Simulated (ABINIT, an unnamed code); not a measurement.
# How the form of the self-energy moves the gap of CsBH4 (F-43m), part 2 of 2

How much does the gap of CsBH4 (F-43m) depend on the approximation to the self-energy?

ABINIT 10.8.3.22 (patched build); LDA and many-body steps on it, plane waves. Known limits of the many-body steps: not at the basis limit; no spin-orbit coupling; coarse k mesh.

So far. Step 5 (G0W0, Engel-Farid plasmon pole): Against G0W0 in ABINIT (2×2×2 mesh, 73 bands, screening to 114.3 eV, Godby-Needs plasmon pole), the gap moves by +0.078 eV. Step 6 (G0W0, von der Linden-Horsch plasmon pole): Against G0W0 in ABINIT (2×2×2 mesh, 73 bands, screening to 114.3 eV, Godby-Needs plasmon pole), the gap moves by +0.146 eV.

## Step 7: One-shot COHSEX

This step: one-shot COHSEX on LDA, plane waves, norm-conserving pseudopotentials.

run.abi reads:

```
acell 3*1.0 Angstrom
rprim 
  0.000000000000 3.665985860000 3.665985860000
  3.665985860000 0.000000000000 3.665985860000
  3.665985860000 3.665985860000 0.000000000000
ntypat 3
znucl 55 5 1
natom 6
typat 1 2 3 3 3 3
xred 
  0.000000000000 0.000000000000 0.000000000000
  0.500000000000 0.500000000000 0.500000000000
  0.596621622500 0.596621622500 0.596621622500
  0.210135132500 0.596621622500 0.596621622500
  0.596621622500 0.596621622500 0.210135132500
  0.596621622500 0.210135132500 0.596621622500
pp_dirpath "pseudos"
pseudos "Cs.upf, B.upf, H.upf"
ecut 34
ngkpt 2 2 2
nshiftk 1
shiftk 0 0 0
kptopt 1
chksymbreak 0
istwfk *1
occopt 1
irdwfk 1
optdriver 4
nband 73
gwcalctyp 7
ecutsigx 34
symsigma 1
nkptgw 2
kptgw 
  0.5000000000 0.5000000000 0.0000000000
  0.0000000000 0.0000000000 0.0000000000
bdgw 
  7 10
  6 12
ecuteps 4.2
irdscr 1
indata_prefix "in"
outdata_prefix "out"
tmpdata_prefix "tmp"
```

Run with:

```console
$ abinit run.abi > log
```

Numbers of over 12 decimals in the logs are rounded to 6 here.

What it wrote:

```text
.Version 10.8.3.22 of ABINIT. v10.8.2 released Aug 2026.

 Symmetries : space group F-4 3 m (#216); Bravais cF (face-center cubic)
[... echo of the input left out ...]
== DATASET  1 ==================================================================
-   mpi_nproc: 1, omp_nthreads: -1 (-1 if OMP is not activated)

--- !DatasetInfo
iteration_state: {dtset: 1, }
dimensions: {natom: 6, nkpt: 3, mband: 73, nsppol: 1, nspinor: 1, nspden: 1, mpw: 6346, }
cutoff_energies: {ecut:  34.0, pawecutdg:  -1.0, }
[...]
Band     E0 <VxcDFT>   SigX SigC(E0)      Z dSigC/dE  Sig(E)    E-E0       E
[...]
11   4.778  -7.622  -3.174  -3.587   1.000   0.000  -6.760   0.862   5.640
       12   4.778  -7.622  -3.174  -3.587   1.000   0.000  -6.760   0.862   5.640

== END DATASET(S) ==============================================================
================================================================================

 -outvars: echo values of variables after computation  --------
           etotal      0.0000000000E+00
            nband          73
             nkpt           3
          spgroup         216
 [... the other variables as echoed above ...]

 Calculation completed.
```

Numbers from this step:

| Quantity | Value |
| --- | --- |
| quasiparticle gap on the points computed | 9.554 eV |
| starting gap on the mesh | 5.297 eV |
| k of the valence top | 0.5, 0.5, 0 |
| k of the conduction bottom | 0.5, 0.5, 0 |
| least direct quasiparticle gap on the computed points | 9.554 eV |

Against G0W0 in ABINIT (2×2×2 mesh, 73 bands, screening to 114.3 eV, Godby-Needs plasmon pole), the gap moves by +1.556 eV.

## Step 8: One-shot Hartree-Fock

This step: one-shot Hartree-Fock on LDA, plane waves, norm-conserving pseudopotentials.

Changes to run.abi since step 7:

```diff
@@ -28,4 +28,4 @@
 optdriver 4
-nband 73
-gwcalctyp 7
+nband 12
+gwcalctyp 5
 ecutsigx 34
@@ -39,4 +39,4 @@
   6 12
-ecuteps 4.2
-irdscr 1
+ixc_sigma 40
+fftgw 31
 indata_prefix "in"
```

Run with:

```console
$ abinit run.abi > log
```

What it wrote:

```text
.Version 10.8.3.22 of ABINIT. v10.8.2 released Aug 2026.

 Symmetries : space group F-4 3 m (#216); Bravais cF (face-center cubic)
[... echo of the input left out ...]
== DATASET  1 ==================================================================
-   mpi_nproc: 1, omp_nthreads: -1 (-1 if OMP is not activated)

--- !DatasetInfo
iteration_state: {dtset: 1, }
dimensions: {natom: 6, nkpt: 3, mband: 12, nsppol: 1, nspinor: 1, nspden: 1, mpw: 6346, }
cutoff_energies: {ecut:  34.0, pawecutdg:  -1.0, }
[...]
Band     E0 <VxcDFT>   SigX SigC(E0)      Z dSigC/dE  Sig(E)    E-E0       E
[...]
11   4.778  -7.622  -3.174   0.000   1.000   0.000  -3.174   4.449   9.227
       12   4.778  -7.622  -3.174   0.000   1.000   0.000  -3.174   4.449   9.227

== END DATASET(S) ==============================================================
================================================================================

 -outvars: echo values of variables after computation  --------
           etotal      0.0000000000E+00
            nband          12
             nkpt           3
          spgroup         216
 [... the other variables as echoed above ...]

 Calculation completed.
```

Numbers from this step:

```
quasiparticle gap on the points computed              : 13.09 eV
starting gap on the mesh                              : 5.297 eV
k of the valence top                                  : 0.5, 0.5, 0
k of the conduction bottom                            : 0.5, 0.5, 0
least direct quasiparticle gap on the computed points : 13.09 eV
```

Against G0W0 in ABINIT (2×2×2 mesh, 73 bands, screening to 114.3 eV, Godby-Needs plasmon pole), the gap moves by +5.090 eV.

## Step 9: Screening, 2×2×2 mesh, 73 bands, screening to 114.3 eV

This step: RPA screening on LDA, plane waves, norm-conserving pseudopotentials.

Changes to run.abi since step 8:

```diff
@@ -27,16 +27,14 @@
 irdwfk 1
-optdriver 4
-nband 12
-gwcalctyp 5
-ecutsigx 34
-symsigma 1
-nkptgw 2
-kptgw 
-  0.5000000000 0.5000000000 0.0000000000
-  0.0000000000 0.0000000000 0.0000000000
-bdgw 
-  7 10
-  6 12
-ixc_sigma 40
-fftgw 31
+optdriver 3
+nband 73
+ecuteps 4.2
+inclvkb 2
+awtr 1
+symchi 1
+gwcalctyp 2
+nfreqre 16
+freqremax 40 eV
+nfreqim 8
+spmeth 1
+nomegasf 120
 indata_prefix "in"
```

Run with:

```console
$ abinit run.abi > log
```

What it wrote:

```text
.Version 10.8.3.22 of ABINIT. v10.8.2 released Aug 2026.

 Symmetries : space group F-4 3 m (#216); Bravais cF (face-center cubic)
[... echo of the input left out ...]
== DATASET  1 ==================================================================
-   mpi_nproc: 1, omp_nthreads: -1 (-1 if OMP is not activated)

--- !DatasetInfo
iteration_state: {dtset: 1, }
dimensions: {natom: 6, nkpt: 3, mband: 73, nsppol: 1, nspinor: 1, nspden: 1, mpw: 6346, }
cutoff_energies: {ecut:  34.0, pawecutdg:  -1.0, }
electrons: {nelect:   1.60000000E+01, charge:   0.00000000E+00, occopt:   1.00000000E+00, tsmear:   1.00000000E-02, }

 SCREENING: Calculation of the susceptibility and dielectric matrices

 Based on a program developped by R.W. Godby, V. Olevano, G. Onida, and L. Reining.
 Incorporated in ABINIT by V. Olevano, G.-M. Rignanese, and M. Torrent.
.Using double precision arithmetic ; gwpc =  8

[... cell and pseudopotentials left out ...]
--------------------------------------------------------------------------------

 ==== K-mesh for the wavefunctions ====
 Number of points in the irreducible wedge :     3
[... list of points left out ...]
 Together with 24 symmetry operations and time-reversal symmetry
 yields     8 points in the full Brillouin Zone.

 ==== Q-mesh for the screening function ====
 Number of points in the irreducible wedge :     3
[... list of points left out ...]
 Together with 24 symmetry operations and time-reversal symmetry
 yields     8 points in the full Brillouin Zone.

 setmesh: FFT mesh size selected  =    36x   36x   36
          total number of points  =        46656

 vcoul_init : cutoff-mode = AUXILIARY_FUNCTION
 q-points for optical limit:   1
     1)      0.000010    0.000020    0.000030

- screening: taking advantage of time-reversal symmetry
- Maximum band index for partially occupied states nbvw = 8
- Remaining bands to be divided among processors   nbcw = 65
- Number of bands treated by each node ~65

 Number of electrons calculated from density =   16.0000; Expected =   16.0000
 average of density, n =  0.024061
 r_s =    2.1488
 omega_plasma =   14.9629 [eV]

 calculating chi0 at frequencies [eV] :
  1    0.000000E+00    0.000000E+00
  2    2.666667E+00    0.000000E+00
  3    5.333333E+00    0.000000E+00
[...]
23    0.000000E+00    3.810793E+01
 24    0.000000E+00    5.365638E+01

--------------------------------------------------------------------------------
  q-point number  1        q = ( 0.000000, 0.000000, 0.000000) [r.l.u.]
--------------------------------------------------------------------------------
[... chi0 elements left out ...]
  [... further frequencies ...]

 No. of calculated frequencies >  15, stop printing
 For q-point:  0.000010 0.000020 0.000030
  dielectric constant =   2.3494
  dielectric constant without local fields =   2.7434

  Average fulfillment of the sum rule on Im[epsilon] for q-point    1 :     71.58  [%]
[... wings left out ...]
  q-point number  2        q = ( 0.500000, 0.000000, 0.000000) [r.l.u.]
--------------------------------------------------------------------------------
[... chi0 elements left out ...]
  [... further frequencies ...]

 No. of calculated frequencies >  15, stop printing
  Average fulfillment of the sum rule on Im[epsilon] for q-point    2 :     81.67  [%]

 [... 1 further q-points ...]
```

This step gave:

```
ε∞ with local fields, on this mesh, along the program's q direction : 2.349
the same without local fields                                       : 2.743
plasma frequency                                                    : 14.96 eV
plane waves in the screening matrix                                 : 283
```

## Step 10: G0W0, contour deformation

This step: G0W0 on LDA, plane waves, norm-conserving pseudopotentials.

Changes to run.abi since step 9:

```diff
@@ -27,14 +27,16 @@
 irdwfk 1
-optdriver 3
+optdriver 4
 nband 73
+gwcalctyp 2
+ecutsigx 34
+symsigma 1
+nkptgw 2
+kptgw 
+  0.5000000000 0.5000000000 0.0000000000
+  0.0000000000 0.0000000000 0.0000000000
+bdgw 
+  7 10
+  6 12
 ecuteps 4.2
-inclvkb 2
-awtr 1
-symchi 1
-gwcalctyp 2
-nfreqre 16
-freqremax 40 eV
-nfreqim 8
-spmeth 1
-nomegasf 120
+irdscr 1
 indata_prefix "in"
```

Run with:

```console
$ abinit run.abi > log
```

What it wrote:

```text
.Version 10.8.3.22 of ABINIT. v10.8.2 released Aug 2026.

 Symmetries : space group F-4 3 m (#216); Bravais cF (face-center cubic)
[... echo of the input left out ...]
== DATASET  1 ==================================================================
-   mpi_nproc: 1, omp_nthreads: -1 (-1 if OMP is not activated)

--- !DatasetInfo
iteration_state: {dtset: 1, }
dimensions: {natom: 6, nkpt: 3, mband: 73, nsppol: 1, nspinor: 1, nspden: 1, mpw: 6346, }
cutoff_energies: {ecut:  34.0, pawecutdg:  -1.0, }
[...]
Band     E0 <VxcDFT>   SigX SigC(E0)      Z dSigC/dE  Sig(E)    E-E0       E
[...]
12   4.778  -7.622  -3.174  -2.542   0.860  -0.162  -5.982   1.640   6.418
       12   0.000   0.000   0.000   0.001   0.000   0.000   0.001   0.001   0.001

== END DATASET(S) ==============================================================
================================================================================

 -outvars: echo values of variables after computation  --------
           etotal      0.0000000000E+00
            nband          73
             nkpt           3
          spgroup         216
 [... the other variables as echoed above ...]

 Calculation completed.
```

Numbers from this step:

```yaml
g0w0_gap_on_the_points_computed: 7.985 eV
starting_gap_on_the_mesh: 5.297 eV
k_of_the_valence_top: 0.5, 0.5, 0
k_of_the_conduction_bottom: 0.5, 0.5, 0
least_direct_g0w0_gap_on_the_computed_points: 7.985 eV
```

Against G0W0 in ABINIT (2×2×2 mesh, 73 bands, screening to 114.3 eV, Godby-Needs plasmon pole), the gap moves by −0.013 eV.

## Step 11: Side by side

| run | mesh | bands | screening cutoff (eV) | DFT gap (eV) | gap on the mesh (eV) | direct (eV) | ε∞ used |
| --- | --- | --- | --- | --- | --- | --- | --- |
| G0W0, Godby-Needs plasmon pole | 2×2×2 | 73 | 114.3 | 5.297 | 7.998 | 7.998 | 2.35 |
| G0W0, Engel-Farid plasmon pole | 2×2×2 | 73 | 114.3 | 5.297 | 8.076 | 8.076 | 2.35 |
| G0W0, von der Linden-Horsch plasmon pole | 2×2×2 | 73 | 114.3 | 5.297 | 8.144 | 8.144 | 2.35 |
| one-shot COHSEX | 2×2×2 | 73 | 114.3 | 5.297 | 9.554 | 9.554 | 2.35 |
| one-shot Hartree-Fock | 2×2×2 | - | - | 5.297 | 13.088 | 13.088 | - |
| G0W0, contour deformation | 2×2×2 | 73 | 114.3 | 5.297 | 7.985 | 7.985 | 2.35 |

## Step 12: Results

| Property | Result |
| --- | --- |
| G0W0, Godby-Needs plasmon pole | 7.998 eV |
| G0W0, Engel-Farid plasmon pole | 8.076 eV |
| G0W0, von der Linden-Horsch plasmon pole | 8.144 eV |
| one-shot COHSEX | 9.554 eV |
| one-shot Hartree-Fock | 13.088 eV |
| G0W0, contour deformation | 7.985 eV |
| known limits | not at the basis limit; no spin-orbit coupling; coarse k mesh |

G0W0, Engel-Farid plasmon pole: +0.078 eV against G0W0, Godby-Needs plasmon pole. G0W0, von der Linden-Horsch plasmon pole: +0.146 eV against G0W0, Godby-Needs plasmon pole. One-shot COHSEX: +1.556 eV against G0W0, Godby-Needs plasmon pole. One-shot Hartree-Fock: +5.090 eV against G0W0, Godby-Needs plasmon pole. G0W0, contour deformation: −0.013 eV against G0W0, Godby-Needs plasmon pole. Bare exchange alone opens the gap to 13.09 eV; against G0W0, correlation takes back 5.09 eV. Static COHSEX lies above G0W0: it lacks the factor Z and overstates the Coulomb hole of the filled states. Bands and cutoff are finite, so the gap is not at the basis limit. The miss can reach some tenths of an eV and take either sign; the mesh is an error of its own. In the G0W0 runs levels were corrected at 2 k points alone, so a gap called «on the mesh» is the least over those, and an edge elsewhere would be missed. The 2×2×2 mesh is coarse for this cell, which bears on the long-range parts of exchange and screening. The many-body steps are scalar-relativistic: spin-orbit coupling is not in them.

[Paths, hosts, dates, memory and timing lines, banners, echoed tables and standing remarks are left out of the program output.]

[Logs are printed without paths, hosts, clocks, repeated set-up lines and the standing remarks that a program may print on its own settings, such as how far it seeks lower states.]

[Runs of the session that timed out or met a known fault of the program may be left out.]

[Hosts, paths, dates, database ids (printed as entryN), source tags and the programs' standing remarks are cut or masked in the printed files.]

[G0W0 gaps are taken among the corrected bands and points alone; a level outside them can change the order at an edge.]

[Where the unnamed code stands beside ABINIT at settings called matched, ABINIT's density can come from a denser mesh and the files from another edition; pairs whose starting gaps differed by over 0.03 eV were left out, so agreement reads better than it is.]
